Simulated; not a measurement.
Consider GdAlNi4, space group P-6m2.

The structure is hexagonal, space group P-6m2 (No. 187). Conventional cell: a = 5.000 Å, b = 5.000 Å, c = 3.781 Å, α = 90.00°, β = 90.00°, γ = 120.00°. Nearest to Gd lie 15 Ni at 2.89 to 3.13 Å and 3 Al at 2.89 Å. Nearest to Al lie 9 Ni at 2.39 to 2.89 Å and 3 Gd at 2.89 Å. Ni has 6 Ni at 2.37 Å and 3 Al at 2.89 Å and 3 Gd at 2.89 Å nearest. Nearest to Ni lie 6 Ni at 2.37 to 2.53 Å and 2 Al at 2.39 Å and 4 Gd at 3.13 Å. Farther neighbours are not listed.

```
Gd Al Ni
1.0
     5.00012    0.00000    0.00000
    -2.50006    4.33023    0.00000
     0.00000    0.00000    3.78102
Gd Al Ni
1 1 4
Direct
  0.00000 0.00000 0.00000
  0.66667 0.33333 0.00000
  0.33333 0.66667 0.00000
  0.49800 0.50201 0.50000
  0.49800 0.99599 0.50000
  0.00401 0.50201 0.50000
```

Level of theory: LDA with U = 4.8 eV on Gd f; plane-wave spin-polarised DFT, collinear, default PAW files, self-consistent single point. Settings: cutoff 420 eV, 10×10×12 k-mesh, Fermi-Dirac occupations, smearing width 0.1 eV, initial order ferro +++++, supercell matrix ([1, 0, 0], [0, 1, 0], [0, 0, 1]), start orbitals atoms, PAW set soft 2, starting moments 7 0 1 1 1 1 μB. The run is spin-polarised. Functional: LDA with U = 4.8 eV on Gd f. The cell is a computed entry of a database, at its computed volume; whether it is the phase that this substance takes at low temperature was not checked, so the results belong to this structure alone. The 4f shell is half filled, so it carries no orbital moment to first order.

Question: What does the calculation give for the site moment?

By Hund's rule a half-filled 4f shell holds seven parallel spins, so Gd carries about 7 μB. The site moments add up to 6.86 μB, near the cell's 7.06 μB; the rest lies between the atoms. Symmetry leaves 4 kinds of site among the 6 atoms, and equivalent atoms carry values of equal size. Of the site moment by atom, the largest in size is 7.04 μB, on Gd1.

Site moment by atom:

```
atom  site moment (μB)
 Gd1              7.04
 Al2              0.00
 Ni3             -0.06
 Ni4             -0.04
 Ni5             -0.04
 Ni6             -0.04
```

Run time: 88 s on 4 threads of Arm Neoverse V1, shared host (SCF, LDA+U, spin-polarised, GdAlNi4, 6 atoms, k-mesh 10×10×12, cutoff 420 eV).

[Logs and program files are shortened in this print: banners, set-up blocks, solver, clock and traceback lines can be left out without a mark of their own.]

[Logs are printed without paths, hosts, clocks, repeated set-up lines and the standing remarks that a program may print on its own settings, such as how far it seeks lower states.]

[Hosts, paths, dates, database ids (printed as entryN), source tags and the programs' standing remarks are cut or masked in the printed files.]

[Where a cell is said to come from a database of computed structures, the database is the Materials Project.]
